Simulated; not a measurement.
# The gap of RbCl (Fm-3m): a ladder of methods and an error budget, part 3 of 3

Aim: a best estimate of the quasiparticle gap of RbCl (Fm-3m), with each correction and its cost laid out.

Density functionals, hybrids, G0W0, plane waves, PAW. Known limits of the many-body steps: not at the basis limit; no spin-orbit coupling.

So far. Step 12 (G0W0@HSE06, 4×4×4 mesh, 212 empty bands, screening to …): Against the run with 4×4×4 mesh, 212 empty bands, screening to 120 eV, PAW set soft_1 files on PBE, the gap moves by +0.60 eV, while the start moved by +1.29 eV. Step 13 (G0W0@PBE, 4×4×4 mesh, 212 empty bands, screening to 120 …): Against the run with 4×4×4 mesh, 212 empty bands, screening to 120 eV, PAW set soft_1 files, the gap moves by −0.001 eV.

In doubt: masses and optical values from hybrid runs of this build are listed as unsure (step 12), which bears on the screening that GW takes from such a start.

## (14) G0W0@PBE, 4×4×4 mesh, 212 empty bands, screening to 120 eV, hard PAW files

Other atomic data (hard PAW) test the pseudisation: the cutoff goes from 420 to 660 eV, with the same valence electrons.

This step: G0W0 on PBE, plane waves, PAW.

input.yaml

```yaml
crystal:
  lattice:
    - [0.0, 3.2895, 3.2895]
    - [3.2895, 0.0, 3.2895]
    - [3.2895, 3.2895, 0.0]
  atoms:
    - { symbol: Rb, position: [0.0, 0.0, 0.0] }
    - { symbol: Cl, position: [0.5, 0.5, 0.5] }
kpoints:
  mp_grid: { grid: [4, 4, 4] }
hamiltonian:
  xc: pbe
  pseudopotentials: { kind: paw, source: dft }
scf:
  occupations: { method: fixed }
gw:
  n_empty_bands: 212
  ecut_chi: 120
  qp_bands: [v2, c2]
  qp_kpoints: band_edges
  screening: { model: contour_deformation }
```

The run is started by

```console
$ dft run input.yaml --threads 24 --pin off --max-ram 82944MiB --backend cuda --events-out ev --progress --plain --runs-dir out --devices 1 --max-vram 78GiB
```

Numbers of over 12 decimals in the logs are rounded to 6 here.

What it wrote:

```text
GPUs: using 1 of 1 available (devices: 1).
[...]
GPU FFT provider: cuFFT
GPU libraries: cuBLAS 13.8.1, cuFFT 12.4.0, cuSOLVER 12.3.2
[...]
Crystal: 2 atoms, lattice volume = 71.190 Å³
Basis set: ecut = 660 eV, 2733 PW (Γ)
Bands: 12, of which v1, the nominal top of the filled ones, is band 8 counted from 1 (7 counted from 0)
Symmetry: 48 space group operations
[...]
k-points: 8 of 64
[...]
1    10      8.7811    -3.8235    -3.1051    -7.8981  0.8622     9.7587     9.7506  root
[...]
7     7      0.7805   -20.3679     2.4949   -15.8568  0.8001    -1.2897    -1.2356  root
     7     8      0.7805   -20.3679     2.4949   -15.8568  0.8001    -1.2897    -1.2356  root
     7     9      8.6858    -3.9327    -3.0807    -7.9215  0.8607     9.6012     9.5940  root
     7    10      8.6858    -3.9327    -3.0807    -7.9215  0.8607     9.6012     9.5940  root
[key lines of the parts left out:]
SCF converged after 7 iterations
Free energy (F): -4357.290609 eV
Fermi energy:    1.017134 eV
```

Run time: 3.1 s. Hardware: 1 × NVIDIA GB200 (shared by 2 runs) with 24 threads of Arm Neoverse V2, shared host; peak memory 1.3 GiB; 8 s of CPU time.

This step gave:

| Property | Result |
| --- | --- |
| bands summed | 220 |
| RPA ε∞ on this mesh (eigenvalues) | 2.187, 2.187, 2.187 |
| plane waves in the screening matrix | 181 |
| G0W0 gap on the mesh | 7.616 eV |
| k of the valence top | 0, 0, 0 |
| k of the conduction bottom | 0, 0, 0 |
| starting gap on the mesh | 5.005 eV |
| least direct G0W0 gap on the computed points | 7.616 eV |

Against the run with 4×4×4 mesh, 212 empty bands, screening to 120 eV, PAW set soft_1 files, the gap moves by +0.002 eV.

## (15) G0W0@LDA, 4×4×4 mesh, 212 empty bands, screening to 120 eV, PAW set soft_1 files

This step: G0W0 on LDA, plane waves, PAW; PAW set soft_1.

input.yaml, as its differences from that of step 14:

```diff
@@ -11,4 +11,4 @@
 hamiltonian:
-  xc: pbe
-  pseudopotentials: { kind: paw, source: dft }
+  xc: lda
+  pseudopotentials: { kind: paw, paw: { folder: soft_1 }, xc_functional: pbe }
 scf:
```

What it wrote:

```text
GPUs: using 1 of 1 available (devices: 1).
[...]
GPU FFT provider: cuFFT
GPU libraries: cuBLAS 13.8.1, cuFFT 12.4.0, cuSOLVER 12.3.2
[...]
Crystal: 2 atoms, lattice volume = 71.190 Å³
Basis set: ecut = 420 eV, 1411 PW (Γ)
Bands: 12, of which v1, the nominal top of the filled ones, is band 8 counted from 1 (7 counted from 0)
Symmetry: 48 space group operations
[...]
k-points: 8 of 64
[...]
1    10      8.1798    -3.7838    -3.2556    -8.3756  0.8550     9.5341     9.5159  root
[...]
7     7      0.4891   -20.2725     2.5220   -15.9485  0.7914    -1.3603    -1.3129  root
     7     8      0.4891   -20.2725     2.5220   -15.9485  0.7914    -1.3603    -1.3129  root
     7     9      8.0678    -3.9533    -3.2348    -8.4785  0.8531     9.3754     9.3581  root
     7    10      8.0678    -3.9533    -3.2348    -8.4785  0.8531     9.3754     9.3581  root
[key lines of the parts left out:]
SCF converged after 7 iterations
Free energy (F): -4218.734739 eV
Fermi energy:    0.744269 eV
```

Wall time 2.9 s (1 × NVIDIA GB200 (shared by 2 runs) with 24 threads); peak memory 1.3 GiB; 6.1 s of CPU time.

This step gave:

| Quantity | Value |
| --- | --- |
| bands summed | 220 |
| RPA ε∞ on this mesh (eigenvalues) | 2.291, 2.291, 2.291 |
| plane waves in the screening matrix | 181 |
| G0W0 gap on the mesh | 7.465 eV |
| k of the valence top | 0, 0, 0 |
| k of the conduction bottom | 0, 0, 0 |
| starting gap on the mesh | 4.553 eV |
| least direct G0W0 gap on the computed points | 7.465 eV |

Against the run with 4×4×4 mesh, 212 empty bands, screening to 120 eV, PAW set soft_1 files on HSE06, the gap moves by −0.75 eV, while the start moved by −1.75 eV.

## (16) The ladder

Times are wall times on 1 × NVIDIA GB200 (shared by 2 runs) with 24 threads of Arm Neoverse V2, shared host, good to a factor of about two. G0W0 rows are gaps on the mesh, lowered by the amount that the mesh misses the start's edges, a rough step that assumes the same correction there.

```tsv
level	gap (eV)	least direct gap (eV)	time
PBE	5.00	5.00	1.8 s
LDA	4.55	4.55	1.3 s
PBE+SOC	4.96	4.96	2.9 s
HSE06	6.30	6.30	2.9 s
PBE0	7.04	7.04	3.4 s
DDH-PBE0	8.52	8.52	5.6 s
G0W0@PBE (75 empty bands)	7.39	-	2.5 s
G0W0@PBE (212 empty bands)	7.61	-	2.8 s
G0W0@PBE (457 empty bands)	7.74	-	4.7 s
G0W0@HSE06 (212 empty bands)	8.21	-	6.6 s
G0W0@PBE (212 empty bands, plasmon pole)	7.61	-	3.4 s
G0W0@PBE (212 empty bands, hard PAW)	7.62	-	3.1 s
G0W0@LDA (212 empty bands)	7.47	-	2.9 s
```

## (17) Adding up the best estimate

```tsv
term	eV	running total (eV)
G0W0 on the mesh, top rung	7.738	7.738
to the limit, by a line in one over the bands through the two top rungs	+0.112	7.850
spin-orbit change, from PBE	−0.044	7.806
```

Changes that are not added in, each against a run with equal bands and cutoff:

```tsv
change	eV
start HSE06	+0.60
plasmon pole in place of full frequency	−0.001
hard PAW files	+0.002
start LDA	−0.15
```

## (18) What came out

| Property | Result |
| --- | --- |
| PBE gap | 5.00 eV, direct |
| HSE06 | 6.30 eV |
| PBE0 | 7.04 eV |
| DDH-PBE0 | 8.52 eV |
| G0W0, top rung on the mesh | 7.74 eV |
| best estimate, G0W0@PBE with spin-orbit change | 7.81 eV |
| GW settings of the top rung | 4×4×4 mesh, 457 empty bands, screening to 200 eV, PAW set soft_1 files |
| known limits | one-shot GW, static lattice; one k mesh, untested |

The best estimate for G0W0@PBE is 7.81 eV, direct on the mesh, against 4.96 eV at the start (both with spin-orbit coupling). The pair of rungs below gives a limit −0.10 eV away. Of the changes left open the largest, +0.60 eV, comes from starting at HSE06. Among the functionals DDH-PBE0 comes nearest: +0.67 eV from the estimate without its spin-orbit term (7.85 eV). That ranking leans on the start chosen for G0W0. The RPA ε∞ on the GW mesh averages 2.2 against 2.3 from perturbation theory, which takes a denser mesh of its own and holds the xc response as well. All runs took 46 s, 57 % of it in G0W0.

[Paths, hosts, dates, memory and timing lines, banners, echoed tables and standing remarks are left out of the program output.]

[Logs are printed without paths, hosts, clocks, repeated set-up lines and the standing remarks that a program may print on its own settings, such as how far it seeks lower states.]

[Runs of the session that timed out or met a known fault of the program may be left out.]

[Cells called generated may have been cut or substituted from an entry of the Crystallography Open Database or the Materials Project.]

[Hosts, paths, dates, database ids (printed as entryN), source tags and the programs' standing remarks are cut or masked in the printed files.]
